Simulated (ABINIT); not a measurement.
## Beyond one shot: TlSe (I4/mcm)

How far does self-consistency move the gap of TlSe (I4/mcm)?

Method: LDA and many-body steps on it, plane waves, in ABINIT 10.8.3.

## 1. The structure

The structure is tetragonal, space group I4/mcm (No. 140). Conventional cell: a = 8.020 Å, b = 8.020 Å, c = 6.971 Å, α = 90.00°, β = 90.00°, γ = 90.00°. Nearest to Tl lie 8 Se at 3.43 Å and 2 Tl at 3.49 Å. Tl has 4 Se at 2.67 Å nearest. Nearest to Se lie 6 Tl at 2.67 to 3.43 Å. Farther neighbours and most contacts between anions are not listed.

The cell and positions come from the Crystallography Open Database and are kept as given unless a step says otherwise. Spin-orbit coupling is left out unless a step names it.

## 2. Empty states on the mesh, 2×2×2 mesh, 260 bands

This step: ABINIT 10.8.3; DFT, LDA, plane waves, norm-conserving pseudopotentials.

The sums over transitions need many empty states on a uniform mesh; this step solves for them.

The input, run.abi:

```
acell 3*1.0 Angstrom
rprim 
  -4.010000000000 4.010000000000 3.485500000000
  4.010000000000 -4.010000000000 3.485500000000
  4.010000000000 4.010000000000 -3.485500000000
ntypat 2
znucl 81 34
natom 8
typat 1 1 1 1 2 2 2 2
xred 
  0.250000000000 0.250000000000 0.000000000000
  0.750000000000 0.750000000000 0.000000000000
  0.750000000000 0.250000000000 0.500000000000
  0.250000000000 0.750000000000 0.500000000000
  0.678400000000 0.178400000000 0.856800000000
  0.178400000000 0.321600000000 0.500000000000
  0.321600000000 0.821600000000 0.143200000000
  0.821600000000 0.678400000000 0.500000000000
pp_dirpath "pseudos"
pseudos "Tl.upf, Se.upf"
ecut 48
ngkpt 2 2 2
nshiftk 1
shiftk 0 0 0
kptopt 1
chksymbreak 0
iscf -2
irdden 1
istwfk *1
nband 260
nbdbuf 22
tolwfr 1e-09
nstep 60
prtvol 0
indata_prefix "in"
outdata_prefix "out"
tmpdata_prefix "tmp"
```

On the command line:

```sh
OMP_NUM_THREADS=4 mpirun -n 4 abinit run.abi > log
```

Numbers of over 12 decimals in the logs are rounded to 6 here.

The program printed:

```text
.Version 10.8.3 of ABINIT. v10.8.2 released Aug 2026.

 Symmetries : space group I4/m c m (#140); Bravais tI (body-center tetrag.)
[... echo of the input left out ...]
== DATASET  1 ==================================================================
-   mpi_nproc: 4, omp_nthreads: 4 (-1 if OMP is not activated)

--- !DatasetInfo
iteration_state: {dtset: 1, }
dimensions: {natom: 8, nkpt: 4, mband: 260, nsppol: 1, nspinor: 1, nspden: 1, mpw: 24073, }
cutoff_energies: {ecut:  48.0, pawecutdg:  -1.0, }
[...]
1.61700    1.61941    1.64761    1.64942    1.64942    1.66564    1.66786    1.68691
   1.70634    1.70642    1.70846    1.70848    1.71572    1.71831    1.72642    1.72645
   1.72668    1.73604    1.74570    1.74993
 prteigrs : prtvol=0 or 1, do not print more k-points.

== END DATASET(S) ==============================================================
================================================================================

 -outvars: echo values of variables after computation  --------
            nband         260
             nkpt           4
          spgroup         140
 [... the other variables as echoed above ...]

 Calculation completed.
```

The job ended after 2.5 min (4 MPI ranks of Arm Neoverse V2, shared host; peak memory 0.94 GiB; 23 min of CPU time).

This step gave:

```
gap                                                           : 0.4476 eV
k of the valence top                                          : 0.5, 0.5, 0.5
k of the conduction bottom                                    : 0.5, 0.5, 0.5
least direct gap                                              : 0.4476 eV
k points computed                                             : 4
lowest point of the top converged band, above the valence top : 37.34 eV
```

On this mesh the gap is 0.448 eV.

The density comes from a self-consistent run that is not shown.

## 3. Screening, 2×2×2 mesh, 238 bands, screening to 106.1 eV

The RPA dielectric matrix is built and inverted for each q.

This step: RPA screening on LDA, plane waves, norm-conserving pseudopotentials.

run.abi, as its differences from that of step 2:

```diff
@@ -26,10 +26,11 @@
 chksymbreak 0
-iscf -2
-irdden 1
 istwfk *1
-nband 260
-nbdbuf 22
-tolwfr 1e-09
-nstep 60
-prtvol 0
+occopt 1
+irdwfk 1
+optdriver 3
+nband 238
+ecuteps 3.9
+inclvkb 2
+awtr 1
+symchi 1
 indata_prefix "in"
```

On the command line:

```sh
OMP_NUM_THREADS=1 mpirun -n 16 abinit run.abi > log
```

The program printed:

```text
.Version 10.8.3 of ABINIT. v10.8.2 released Aug 2026.

 Symmetries : space group I4/m c m (#140); Bravais tI (body-center tetrag.)
[... echo of the input left out ...]
== DATASET  1 ==================================================================
-   mpi_nproc: 16, omp_nthreads: 1 (-1 if OMP is not activated)

--- !DatasetInfo
iteration_state: {dtset: 1, }
dimensions: {natom: 8, nkpt: 4, mband: 238, nsppol: 1, nspinor: 1, nspden: 1, mpw: 24073, }
cutoff_energies: {ecut:  48.0, pawecutdg:  -1.0, }
electrons: {nelect:   1.80000000E+02, charge:   0.00000000E+00, occopt:   1.00000000E+00, tsmear:   1.00000000E-02, }

 SCREENING: Calculation of the susceptibility and dielectric matrices

 Based on a program developped by R.W. Godby, V. Olevano, G. Onida, and L. Reining.
 Incorporated in ABINIT by V. Olevano, G.-M. Rignanese, and M. Torrent.
.Using double precision arithmetic ; gwpc =  8

[... cell and pseudopotentials left out ...]
--------------------------------------------------------------------------------

 ==== K-mesh for the wavefunctions ====
 Number of points in the irreducible wedge :     4
[... list of points left out ...]
 Together with 16 symmetry operations and time-reversal symmetry
 yields     8 points in the full Brillouin Zone.

 ==== Q-mesh for the screening function ====
 Number of points in the irreducible wedge :     4
[... list of points left out ...]
 Together with 16 symmetry operations and time-reversal symmetry
 yields     8 points in the full Brillouin Zone.

 setmesh: FFT mesh size selected  =    54x   54x   54
          total number of points  =       157464

 vcoul_init : cutoff-mode = AUXILIARY_FUNCTION
 q-points for optical limit:   1
     1)      0.000010    0.000020    0.000030

- screening: taking advantage of time-reversal symmetry
- Maximum band index for partially occupied states nbvw = 90
- Remaining bands to be divided among processors   nbcw = 148
- Number of bands treated by each node ~9

 Number of electrons calculated from density =  180.0000; Expected =  180.0000
 average of density, n =  0.118977
 r_s =    1.2613
 omega_plasma =   33.2726 [eV]

 calculating chi0 at frequencies [eV] :
  1    0.000000E+00    0.000000E+00
  2    0.000000E+00    3.327259E+01

--------------------------------------------------------------------------------
  q-point number  1        q = ( 0.000000, 0.000000, 0.000000) [r.l.u.]
--------------------------------------------------------------------------------
[... chi0 elements left out ...]
 For q-point:  0.000010 0.000020 0.000030
  dielectric constant =  11.0693
  dielectric constant without local fields =  12.9708

  Average fulfillment of the sum rule on Im[epsilon] for q-point    1 :     35.41  [%]
[... wings left out ...]
  q-point number  2        q = ( 0.500000, 0.000000, 0.000000) [r.l.u.]
--------------------------------------------------------------------------------
[... chi0 elements left out ...]
  Average fulfillment of the sum rule on Im[epsilon] for q-point    2 :     38.76  [%]

 [... 2 further q-points ...]
```

Elapsed: 2.6 min, on 16 MPI ranks; peak memory 23 GiB.

Numbers from this step:

```
ε∞ with local fields, on this mesh, along the program's q direction : 11.07
the same without local fields                                       : 12.97
plasma frequency                                                    : 33.27 eV
plane waves in the screening matrix                                 : 553
```

Local fields lower ε∞ by 15 %. On a Γ-centred mesh this coarse the value itself is usually too large, while a short band sum pulls it down.

## 4. G0W0

The self-energy is evaluated for the states that the input lists, and the levels follow from it, in one-shot runs by the linearised quasiparticle equation.

This step: G0W0 on LDA, plane waves, norm-conserving pseudopotentials.

run.abi, as its differences from that of step 3:

```diff
@@ -29,8 +29,17 @@
 irdwfk 1
-optdriver 3
+optdriver 4
 nband 238
+gwcalctyp 0
+ecutsigx 48
+symsigma 1
+nkptgw 2
+kptgw 
+  0.5000000000 0.5000000000 0.5000000000
+  0.0000000000 0.0000000000 0.0000000000
+bdgw 
+  89 92
+  89 92
 ecuteps 3.9
-inclvkb 2
-awtr 1
-symchi 1
+irdscr 1
+ppmodel 1
 indata_prefix "in"
```

The program printed:

```text
.Version 10.8.3 of ABINIT. v10.8.2 released Aug 2026.

 Symmetries : space group I4/m c m (#140); Bravais tI (body-center tetrag.)
[... echo of the input left out ...]
== DATASET  1 ==================================================================
-   mpi_nproc: 16, omp_nthreads: 1 (-1 if OMP is not activated)

--- !DatasetInfo
iteration_state: {dtset: 1, }
dimensions: {natom: 8, nkpt: 4, mband: 238, nsppol: 1, nspinor: 1, nspden: 1, mpw: 24073, }
cutoff_energies: {ecut:  48.0, pawecutdg:  -1.0, }
electrons: {nelect:   1.80000000E+02, charge:   0.00000000E+00, occopt:   1.00000000E+00, tsmear:   1.00000000E-02, }

 SIGMA: Calculation of the GW corrections

 Based on a program developped by R.W. Godby, V. Olevano, G. Onida, and L. Reining.
 Incorporated in ABINIT by V. Olevano, G.-M. Rignanese, and M. Torrent.
.Using double precision arithmetic ; gwpc =  8

[... cell and pseudopotentials left out ...]
--------------------------------------------------------------------------------

 ==== K-mesh for the wavefunctions ====
 Number of points in the irreducible wedge :     4
[... list of points left out ...]
 Together with 16 symmetry operations and time-reversal symmetry
 yields     8 points in the full Brillouin Zone.

 ==== Q-mesh for screening function ====
 Number of points in the irreducible wedge :     4
[... list of points left out ...]
 Together with 16 symmetry operations and time-reversal symmetry
 yields     8 points in the full Brillouin Zone.

 vcoul_init : cutoff-mode = AUXILIARY_FUNCTION
 q-points for optical limit:   1
     1)      0.000010    0.000020    0.000030
 setmesh: FFT mesh size selected  =    72x   72x   72
          total number of points  =       373248

 Number of electrons calculated from density =  180.0000; Expected =  180.0000
 average of density, n =  0.118977
 r_s =    1.2613
 omega_plasma =   33.2726 [eV]

 === KS Band Gaps ===
  >>>> For spin  1
   Minimum direct gap =   0.4476 [eV], located at k-point      :   0.5000  0.5000  0.5000
   Fundamental gap    =   0.4476 [eV], Top of valence bands at :   0.5000  0.5000  0.5000
                                       Bottom of conduction at :   0.5000  0.5000  0.5000
 SIGMA fundamental parameters:
 PLASMON POLE MODEL  1
 number of plane-waves for SigmaX                24073
 number of plane-waves for SigmaC and W            553
 number of plane-waves for wavefunctions         24073
 number of bands                                   238
 number of independent spin polarizations            1
 number of spinorial components                      1
 number of k-points in IBZ                           4
 number of q-points in IBZ                           4
 number of symmetry operations                      16
 number of k-points in BZ                            8
 number of q-points in BZ                            8
 number of frequencies for dSigma/dE                 9
 frequency step for dSigma/dE [eV]                0.25
 number of omega for Sigma on real axis              0
 max omega for Sigma on real axis  [eV]           0.00
 zcut for avoiding poles [eV]                     0.10

 EPSILON^-1 parameters (SCR file):
 dimension of the eps^-1 matrix on file            553
 dimension of the eps^-1 matrix used               553
 number of plane-waves for wavefunctions         24073
 number of bands                                   238
 number of q-points in IBZ                           4
 number of frequencies                               2
 number of real frequencies                          1
 number of imag frequencies                          1

 matrix elements of self-energy operator (all in [eV])

 Perturbative Calculation

--- !SelfEnergy_ee
iteration_state: {dtset: 1, }
kpoint     : [   0.500,    0.500,    0.500, ]
spin       : 1
KS_gap     :    0.448
QP_gap     :    0.775
Delta_QP_KS:    0.327
data: !SigmaeeData |
     Band     E0 <VxcDFT>   SigX SigC(E0)      Z dSigC/dE  Sig(E)    E-E0       E
       89   5.364 -14.204 -16.189   2.487   0.790  -0.266 -13.808   0.396   5.760
       90   6.393 -14.987 -15.973   1.677   0.804  -0.245 -14.432   0.555   6.948
       91   6.841 -10.718  -6.866  -2.785   0.827  -0.209  -9.836   0.882   7.723
       92   7.595 -14.750 -10.675  -2.499   0.808  -0.238 -13.477   1.273   8.869

--- !SelfEnergy_ee
iteration_state: {dtset: 1, }
kpoint     : [   0.000,    0.000,    0.000, ]
spin       : 1
KS_gap     :    1.943
QP_gap     :    2.714
Delta_QP_KS:    0.772
data: !SigmaeeData |
     Band     E0 <VxcDFT>   SigX SigC(E0)      Z dSigC/dE  Sig(E)    E-E0       E
       89   5.140 -14.744 -15.834   1.789   0.796  -0.256 -14.187   0.557   5.697
       90   5.407 -14.367 -16.266   2.400   0.792  -0.263 -13.970   0.396   5.804
       91   7.350 -14.219 -10.446  -2.328   0.809  -0.237 -13.051   1.168   8.518
       92   8.023 -15.212 -10.948  -2.555   0.797  -0.254 -13.849   1.363   9.386

== END DATASET(S) ==============================================================
================================================================================

 -outvars: echo values of variables after computation  --------
           etotal      0.0000000000E+00
            nband         238
             nkpt           4
          spgroup         140
 [... the other variables as echoed above ...]

 Calculation completed.
```

The job ended after 12 s (16 MPI ranks; peak memory 7 GiB; 3.3 min of CPU time).

Numbers from this step:

| Item | Value |
| --- | --- |
| G0W0 gap on the points computed | 0.7750 eV |
| starting gap on the mesh | 0.4476 eV |
| k of the valence top | 0.5, 0.5, 0.5 |
| k of the conduction bottom | 0.5, 0.5, 0.5 |
| Z at the valence top | 0.804 |
| Z at the conduction bottom | 0.827 |
| least direct G0W0 gap on the computed points | 0.7750 eV |

The gap on the mesh goes from 0.45 eV to 0.77 eV, a correction of +0.33 eV.

## 5. evGW0, cycle 1

This step: evGW0 on LDA, plane waves, norm-conserving pseudopotentials.

run.abi, as its differences from that of step 4:

```diff
@@ -31,12 +31,16 @@
 nband 238
-gwcalctyp 0
+gwcalctyp 10
 ecutsigx 48
 symsigma 1
-nkptgw 2
+nkptgw 4
 kptgw 
+  0.0000000000 0.0000000000 0.0000000000
+  0.5000000000 0.0000000000 0.0000000000
+  0.5000000000 0.5000000000 0.0000000000
   0.5000000000 0.5000000000 0.5000000000
-  0.0000000000 0.0000000000 0.0000000000
 bdgw 
-  89 92
-  89 92
+  77 100
+  77 100
+  77 100
+  77 100
 ecuteps 3.9
```

The program printed:

```text
.Version 10.8.3 of ABINIT. v10.8.2 released Aug 2026.

 Symmetries : space group I4/m c m (#140); Bravais tI (body-center tetrag.)
[... echo of the input left out ...]
== DATASET  1 ==================================================================
-   mpi_nproc: 16, omp_nthreads: 1 (-1 if OMP is not activated)

--- !DatasetInfo
iteration_state: {dtset: 1, }
dimensions: {natom: 8, nkpt: 4, mband: 238, nsppol: 1, nspinor: 1, nspden: 1, mpw: 24073, }
cutoff_energies: {ecut:  48.0, pawecutdg:  -1.0, }
electrons: {nelect:   1.80000000E+02, charge:   0.00000000E+00, occopt:   1.00000000E+00, tsmear:   1.00000000E-02, }

 SIGMA: Calculation of the GW corrections

 Based on a program developped by R.W. Godby, V. Olevano, G. Onida, and L. Reining.
 Incorporated in ABINIT by V. Olevano, G.-M. Rignanese, and M. Torrent.
.Using double precision arithmetic ; gwpc =  8

[... cell and pseudopotentials left out ...]
--------------------------------------------------------------------------------

 ==== K-mesh for the wavefunctions ====
 Number of points in the irreducible wedge :     4
[... list of points left out ...]
 Together with 16 symmetry operations and time-reversal symmetry
 yields     8 points in the full Brillouin Zone.

 ==== Q-mesh for screening function ====
 Number of points in the irreducible wedge :     4
[... list of points left out ...]
 Together with 16 symmetry operations and time-reversal symmetry
 yields     8 points in the full Brillouin Zone.

 vcoul_init : cutoff-mode = AUXILIARY_FUNCTION
 q-points for optical limit:   1
     1)      0.000010    0.000020    0.000030
 setmesh: FFT mesh size selected  =    72x   72x   72
          total number of points  =       373248

 Number of electrons calculated from density =  180.0000; Expected =  180.0000
[...]
--- !SelfEnergy_ee
iteration_state: {dtset: 1, }
kpoint     : [   0.500,    0.500,    0.000, ]
spin       : 1
KS_gap     :    1.510
QP_gap     :    2.256
Delta_QP_KS:    0.746
data: !SigmaeeData |
     Band     E_DFT   <VxcDFT>   E(N-1)  <Hhartree>   SigX  SigC[E(N-1)]    Z     dSigC/dE  Sig[E(N)]  DeltaE  E(N)_pert E(N)_diago
[...]
--- !SelfEnergy_ee
iteration_state: {dtset: 1, }
kpoint     : [   0.500,    0.500,    0.500, ]
spin       : 1
KS_gap     :    0.448
QP_gap     :    0.775
Delta_QP_KS:    0.327
data: !SigmaeeData |
     Band     E_DFT   <VxcDFT>   E(N-1)  <Hhartree>   SigX  SigC[E(N-1)]    Z     dSigC/dE  Sig[E(N)]  DeltaE  E(N)_pert E(N)_diago
[...]
99    10.881   -10.710    10.881    21.591    -5.910    -3.587     0.823    -0.215    -9.712     0.998    11.878    12.093
      100    10.881   -10.710    10.881    21.591    -5.910    -3.587     0.823    -0.215    -9.712     0.998    11.878    12.093

 New Fermi energy :        2.754605E-01 Ha ,    7.495662E+00 eV

 === QP Band Gaps ===
  >>>> For spin  1
   Minimum direct gap =   0.8236 [eV], located at k-point      :   0.5000  0.5000  0.5000
   Fundamental gap    =   0.8236 [eV], Top of valence bands at :   0.5000  0.5000  0.5000
                                       Bottom of conduction at :   0.5000  0.5000  0.5000

 writing QP data on file : out_QPS

 Convergence of QP corrections
 >>>>> For spin  1 <<<<<
.  kptgw no:  1; Maximum DeltaE = (   0.000   0.000) for band index: 16
.  kptgw no:  2; Maximum DeltaE = (   0.000   0.000) for band index: 16
.  kptgw no:  3; Maximum DeltaE = (   0.000   0.000) for band index: 23
.  kptgw no:  4; Maximum DeltaE = (   0.557   0.000) for band index: 17

== END DATASET(S) ==============================================================
================================================================================

 -outvars: echo values of variables after computation  --------
           etotal      0.0000000000E+00
            nband         238
             nkpt           4
          spgroup         140
 [... the other variables as echoed above ...]

 Calculation completed.
```

The job ended after 1.9 min (16 MPI ranks; peak memory 18 GiB; 30 min of CPU time).

Numbers from this step:

| Item | Value |
| --- | --- |
| quasiparticle gap on the mesh | 0.8230 eV |
| gap of the density functional on the mesh | 0.4476 eV |
| k of the valence top | 0.5, 0.5, 0.5 |
| k of the conduction bottom | 0.5, 0.5, 0.5 |
| Z at the valence top | 0.804 |
| Z at the conduction bottom | 0.827 |
| least direct quasiparticle gap on the computed points | 0.8230 eV |

Against G0W0 in ABINIT (2×2×2 mesh, 238 bands, screening to 106.1 eV, Godby-Needs plasmon pole), the gap moves by +0.048 eV. This first cycle still uses the starting levels; it takes the full correction, at all points of the mesh, and its linearised value is 0.775 eV.

## 6. evGW0, cycle 2

The corrected levels of the last cycle go back in.

run.abi, as its differences from that of step 5:

```diff
@@ -48,2 +48,3 @@
 ppmodel 1
+irdqps 1
 indata_prefix "in"
```

The program printed:

```text
.Version 10.8.3 of ABINIT. v10.8.2 released Aug 2026.

 Symmetries : space group I4/m c m (#140); Bravais tI (body-center tetrag.)
[... echo of the input left out ...]
== DATASET  1 ==================================================================
-   mpi_nproc: 16, omp_nthreads: 1 (-1 if OMP is not activated)

--- !DatasetInfo
iteration_state: {dtset: 1, }
dimensions: {natom: 8, nkpt: 4, mband: 238, nsppol: 1, nspinor: 1, nspden: 1, mpw: 24073, }
cutoff_energies: {ecut:  48.0, pawecutdg:  -1.0, }
[...]
.  kptgw no:  2; Maximum DeltaE = (   0.000   0.000) for band index: 16
.  kptgw no:  3; Maximum DeltaE = (   0.000   0.000) for band index: 24
.  kptgw no:  4; Maximum DeltaE = (  -0.114   0.000) for band index: 21

== END DATASET(S) ==============================================================
================================================================================

 -outvars: echo values of variables after computation  --------
           etotal      0.0000000000E+00
            nband         238
             nkpt           4
          spgroup         140
 [... the other variables as echoed above ...]

 Calculation completed.
```

Wall time 1.9 min (16 MPI ranks); peak memory 18 GiB.

This step gave:

```yaml
quasiparticle_gap_on_the_mesh: 0.79 eV
gap_of_the_density_functional_on_the_mesh: 0.4476 eV
k_of_the_valence_top: 0.5, 0.5, 0.5
k_of_the_conduction_bottom: 0.5, 0.5, 0.5
least_direct_quasiparticle_gap_on_the_computed_points: 0.79 eV
```

Against the cycle before, the gap moves by −0.033 eV.

(Part 1 of 2 ends here.)

[Paths, hosts, dates, memory and timing lines, banners, echoed tables and standing remarks are left out of the program output.]

[Logs are printed without paths, hosts, clocks, repeated set-up lines and the standing remarks that a program may print on its own settings, such as how far it seeks lower states.]

[Runs of the session that timed out or met a known fault of the program may be left out.]

[Hosts, paths, dates, database ids (printed as entryN), source tags and the programs' standing remarks are cut or masked in the printed files.]

[G0W0 gaps are taken among the corrected bands and points alone; a level outside them can change the order at an edge.]

[Where the unnamed code stands beside ABINIT at settings called matched, ABINIT's density can come from a denser mesh and the files from another edition; pairs whose starting gaps differed by over 0.03 eV were left out, so agreement reads better than it is.]
